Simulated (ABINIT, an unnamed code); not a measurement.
# Excitons of Li2O (Fm-3m): kernels and approximations, part 2 of 2

Aim: the absorption spectrum of Li2O (Fm-3m) with electron-hole interaction, and what each part of the kernel does.

ABINIT 10.8.3.22 (patched build) and the unnamed code; LDA and many-body steps on it, plane waves. Known limits of the many-body steps: not at the basis limit; coarse k mesh; bindings not settled in the k mesh.

So far. Step 9 (Dielectric constant by perturbation theory): The field response gives a mean ε∞ of 2.93, which the model screening below takes as its input. Step 11 (Empty states on the mesh, 6×6×6 mesh, 21 bands): On this mesh the gap is 4.909 eV.

**12. Denser, shifted k mesh (6×6×6)**

This step: Bethe-Salpeter equation on LDA with a scissors shift, plane waves, norm-conserving pseudopotentials.

Input file run.abi:

```
acell 3*1.0 Angstrom
rprim 
  -0.000000000000 2.305000000000 2.305000000000
  2.305000000000 0.000000000000 2.305000000000
  2.305000000000 2.305000000000 -0.000000000000
ntypat 2
znucl 3 8
natom 3
typat 1 1 2
xred 
  0.250000000000 0.250000000000 0.250000000000
  0.750000000000 0.750000000000 0.750000000000
  0.000000000000 0.000000000000 0.000000000000
pp_dirpath "pseudos"
pseudos "Li.upf, O.upf"
ecut 36
ngkpt 6 6 6
nshiftk 1
shiftk 0.11 0.21 0.31
kptopt 3
chksymbreak 0
istwfk *1
occopt 1
irdwfk 1
optdriver 99
bs_calctype 1
mbpt_sciss 2.399 eV
bs_loband 4
nband 8
bs_exchange_term 1
bs_coulomb_term 21
bs_coupling 0
bs_algorithm 2
bs_freq_mesh 0 14 0.1 eV
zcut 0.15 eV
ecuteps 3
ecutwfn 18
inclvkb 2
mdf_epsinf 2.93
irdden 1
bs_haydock_niter 300
bs_haydock_tol -0.02 0
indata_prefix "in"
outdata_prefix "out"
tmpdata_prefix "tmp"
```

Launch:

```sh
abinit run.abi > log
```

Numbers from this step:

* direct gap of the transition levels: 7.768 eV
* transitions in the window: 1296
* Coulomb term of one mesh cell: 0.8023 eV

**13. Empty states on the mesh, 8×8×8 mesh, 21 bands**

This step: DFT, LDA, plane waves, norm-conserving pseudopotentials.

Input file run.abi:

```
acell 3*1.0 Angstrom
rprim 
  -0.000000000000 2.305000000000 2.305000000000
  2.305000000000 0.000000000000 2.305000000000
  2.305000000000 2.305000000000 -0.000000000000
ntypat 2
znucl 3 8
natom 3
typat 1 1 2
xred 
  0.250000000000 0.250000000000 0.250000000000
  0.750000000000 0.750000000000 0.750000000000
  0.000000000000 0.000000000000 0.000000000000
pp_dirpath "pseudos"
pseudos "Li.upf, O.upf"
ecut 36
ngkpt 8 8 8
nshiftk 1
shiftk 0.11 0.21 0.31
kptopt 3
chksymbreak 0
iscf -2
irdden 1
istwfk *1
nband 21
nbdbuf 4
tolwfr 1e-09
nstep 60
prtvol 0
indata_prefix "in"
outdata_prefix "out"
tmpdata_prefix "tmp"
```

Launch:

```sh
abinit run.abi > log
```

Numbers from this step:

| Property | Result |
| --- | --- |
| gap | 4.879 eV |
| k of the valence top | 0.0138, 0.0263, 0.0388 |
| k of the conduction bottom | 0.0138, -0.4737, -0.4612 |
| least direct gap | 5.342 eV |
| k points computed | 512 |
| lowest point of the top converged band, above the valence top | 26.74 eV |

On this mesh the gap is 4.879 eV.

**14. Denser, shifted k mesh (8×8×8)**

This step: Bethe-Salpeter equation on LDA with a scissors shift, plane waves, norm-conserving pseudopotentials.

run.abi, as its differences from that of step 13:

```diff
@@ -21,10 +21,23 @@
 chksymbreak 0
-iscf -2
+istwfk *1
+occopt 1
+irdwfk 1
+optdriver 99
+bs_calctype 1
+mbpt_sciss 2.399 eV
+bs_loband 4
+nband 8
+bs_exchange_term 1
+bs_coulomb_term 21
+bs_coupling 0
+bs_algorithm 2
+bs_freq_mesh 0 14 0.1 eV
+zcut 0.15 eV
+ecuteps 3
+ecutwfn 18
+inclvkb 2
+mdf_epsinf 2.93
 irdden 1
-istwfk *1
-nband 21
-nbdbuf 4
-tolwfr 1e-09
-nstep 60
-prtvol 0
+bs_haydock_niter 300
+bs_haydock_tol -0.02 0
 indata_prefix "in"
```

Launch:

```sh
abinit run.abi > log
```

This step gave:

* direct gap of the transition levels: 7.741 eV
* transitions in the window: 3072
* Coulomb term of one mesh cell: 0.6017 eV

**15. First band above the last**

run.abi, as its differences from that of step 14:

```diff
@@ -16,6 +16,6 @@
 ecut 36
-ngkpt 8 8 8
+ngkpt 4 4 4
 nshiftk 1
-shiftk 0.11 0.21 0.31
-kptopt 3
+shiftk 0 0 0
+kptopt 1
 chksymbreak 0
@@ -27,17 +27,14 @@
 mbpt_sciss 2.399 eV
-bs_loband 4
+bs_loband 9
 nband 8
 bs_exchange_term 1
-bs_coulomb_term 21
+bs_coulomb_term 11
 bs_coupling 0
-bs_algorithm 2
-bs_freq_mesh 0 14 0.1 eV
+bs_algorithm 1
+bs_freq_mesh 0 11 0.1 eV
 zcut 0.15 eV
-ecuteps 3
+ecuteps 4
 ecutwfn 18
 inclvkb 2
-mdf_epsinf 2.93
-irdden 1
-bs_haydock_niter 300
-bs_haydock_tol -0.02 0
+irdscr 1
 indata_prefix "in"
```

Launch:

```sh
abinit run.abi > log
```

The run stopped with an error.

The program's words: Wrong number of transitions: my_hsize= 0

The fault put into this input: a window without a filled band.

**16. The runs together**

| run | mesh | transitions | broadening (eV) | direct gap (eV) | lowest state (eV) | binding (eV) | mesh cell's term (eV) | tallest peak (eV) | height |
| --- | --- | --- | --- | --- | --- | --- | --- | --- | --- |
| excitons | 4×4×4 | 384 | 0.15 | 7.705 | 6.380 | 1.325 | 1.243 | 7.30 | 9.15 |
| triplet (no exchange term) | 4×4×4 | 384 | 0.15 | 7.705 | 6.304 | 1.401 | 1.243 | - | - |
| beyond Tamm-Dancoff | 4×4×4 | 384 | 0.15 | 7.705 | 6.380 | 1.325 | 1.243 | 7.30 | 9.03 |
| RPA with local fields (no direct term) | 4×4×4 | 384 | 0.15 | 7.705 | - | - | - | 10.30 | 8.13 |
| model screening | 4×4×4 | 384 | 0.15 | 7.705 | - | - | 1.203 | 7.40 | 9.80 |
| denser, shifted k mesh (6×6×6) | 6×6×6 | 1296 | 0.15 | 7.768 | - | - | 0.802 | 6.70 | 8.01 |
| denser, shifted k mesh (8×8×8) | 8×8×8 | 3072 | 0.15 | 7.741 | - | - | 0.602 | 6.80 | 9.73 |

**17. Outcome**

```json
{
  "excitons": "lowest state 6.380 eV (not settled in the k mesh)",
  "triplet (no exchange term)": "lowest state 6.304 eV (not settled in the k mesh)",
  "beyond Tamm-Dancoff": "lowest state 6.380 eV (not settled in the k mesh)",
  "RPA with local fields (no direct term)": "tallest peak 10.3 eV",
  "model screening": "tallest peak 7.4 eV",
  "denser, shifted k mesh (6×6×6)": "tallest peak 6.7 eV",
  "denser, shifted k mesh (8×8×8)": "tallest peak 6.8 eV"
}
```

**Reading.** On the 4×4×4 mesh the lowest exciton lies at 6.380 eV, 1.325 eV below the direct gap; one cell of the mesh carries a screened Coulomb term of 1.24 eV, so this binding is not shown settled. Triplet (no exchange term), against «excitons (4×4×4)»: the lowest state moves by −0.076 eV (keys changed: bs_exchange_term and bs_freq_mesh). Triplets are dark. Beyond Tamm-Dancoff, against «excitons (4×4×4)»: the lowest state stays within 0.01 eV (keys changed: bs_coupling and bs_freq_mesh). RPA with local fields (no direct term), against «excitons (4×4×4)»: the tallest peak goes from 7.30 eV to 10.30 eV (keys changed: bs_coulomb_term, bs_algorithm, bs_haydock_niter and bs_haydock_tol). Model screening, against «excitons (4×4×4)»: the tallest peak goes from 7.30 eV to 7.40 eV (keys changed: bs_coulomb_term, bs_algorithm, irdscr, mdf_epsinf, irdden, bs_haydock_niter and bs_haydock_tol). Denser, shifted k mesh (6×6×6), against «model screening (4×4×4)»: the tallest peak goes from 7.40 eV to 6.70 eV (keys changed: ngkpt, shiftk, kptopt and ecuteps). Denser, shifted k mesh (8×8×8), against «denser, shifted k mesh (6×6×6)»: the tallest peak goes from 6.70 eV to 6.80 eV (keys changed: ngkpt). For «beyond Tamm-Dancoff» the program prints the energy to 0.01 eV alone, so further digits and smaller shifts mean nothing. A rigid shift treats all transitions alike. In the G0W0 table the openings from the upper filled bands to the empty bands at the same k run from +2.38 to +3.60 eV (median +3.21), where the shift is +2.40 eV, so peaks stand off by such differences. Lines within a few meV of each other can be one level split by numerical noise, or distinct levels. Screening is static and electronic alone, and only transitions inside the band window count. The 4×4×4 mesh is coarse for this cell, which bears on the long-range parts of exchange and screening.

[Paths, hosts, dates, memory and timing lines, banners, echoed tables and standing remarks are left out of the program output.]

[Logs are printed without paths, hosts, clocks, repeated set-up lines and the standing remarks that a program may print on its own settings, such as how far it seeks lower states.]

[Runs of the session that timed out or met a known fault of the program may be left out.]

[Hosts, paths, dates, database ids (printed as entryN), source tags and the programs' standing remarks are cut or masked in the printed files.]

[G0W0 gaps are taken among the corrected bands and points alone; a level outside them can change the order at an edge.]

[Where the unnamed code stands beside ABINIT at settings called matched, ABINIT's density can come from a denser mesh and the files from another edition; pairs whose starting gaps differed by over 0.03 eV were left out, so agreement reads better than it is.]
